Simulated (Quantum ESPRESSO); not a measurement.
Entries from a set of simulations; values are calculated unless marked as measured. Some values are withheld and marked by numbers in brackets.

```json
{"subject": "Angle-resolved view of monolayer H-MoSe2, strain -3 %", "lattice_ang": [[3.1932, 0.0, 0.0], [-1.5966, 2.7654, 0.0], [0.0, 0.0, 18.2255]], "atoms": [["Se", 0.0, 0.0, 0.5925], ["Mo", 0.3333, 0.6667, 0.4999], ["Se", 0.0, 0.0, 0.4074]], "method": "DFT, PBEsol, plane waves, ultrasoft GBRV pseudopotentials, scalar-relativistic", "program": "Quantum ESPRESSO 7.5", "settings_of_one_run": "cutoff 544.2 eV, 12×12×1 k-mesh, fd occupations, smearing width 0.02 eV, gbrv-pbesol-1.5, 21 bands, spectral half width 0.2 eV, supercell matrix ([1, 0, 0], [0, 1, 0], [0, 0, 1]), weights of the smooth orbitals' plane-wave coefficients, renormalised", "notes": "The affinity uses the Kohn–Sham gap, which is too small, so the true affinity is lower and the true ionisation potential usually higher.", "results": {"ionisation_potential": "5.27 eV", "electron_affinity_kohn_sham": "[1]"}}
```

Q: Give the missing entries.

[1] electron affinity (Kohn–Sham) (MoSe2): 3.76 eV. The valence top of monolayer H-MoSe2, strain -3 % lies 5.27 eV below the vacuum and the lowest empty level 3.76 eV.

Measured cost of this study's runs, whether or not they are used above (MoSe2, 3 atoms, cutoff 544.2 eV), on shared hosts:

| program | run | level | k-mesh | hardware | wall time |
| --- | --- | --- | --- | --- | --- |
| Quantum ESPRESSO's pw.x | relaxation of atoms | PBEsol+D3(BJ) | 6×6×1 | 4 MPI ranks of Arm Neoverse V1 | 41 s |
| Quantum ESPRESSO's pw.x | SCF | PBEsol | 12×12×1 | 4 MPI ranks of Arm Neoverse V1 | 19 s |
| Quantum ESPRESSO's pp.x and average.x | post-processing | PBEsol | 12×12×1 | 1 thread of Arm Neoverse V1 | 1.9 s |
| Quantum ESPRESSO's pw.x | bands at fixed density | PBEsol | – | 4 MPI ranks of Arm Neoverse V1 | 35 s |

Each time is that of one step. Some steps read the files of earlier runs, which need not all be listed here.

[Logs are printed without paths, hosts, clocks, repeated set-up lines and the standing remarks that a program may print on its own settings, such as how far it seeks lower states.]

[Hosts, paths, dates, database ids (printed as entryN), source tags and the programs' standing remarks are cut or masked in the printed files.]

[Maps of the electrostatic potential energy from the unnamed code leave out the sawtooth potential of an applied field or a dipole correction, so their vacuum need not be flat; work functions include it.]
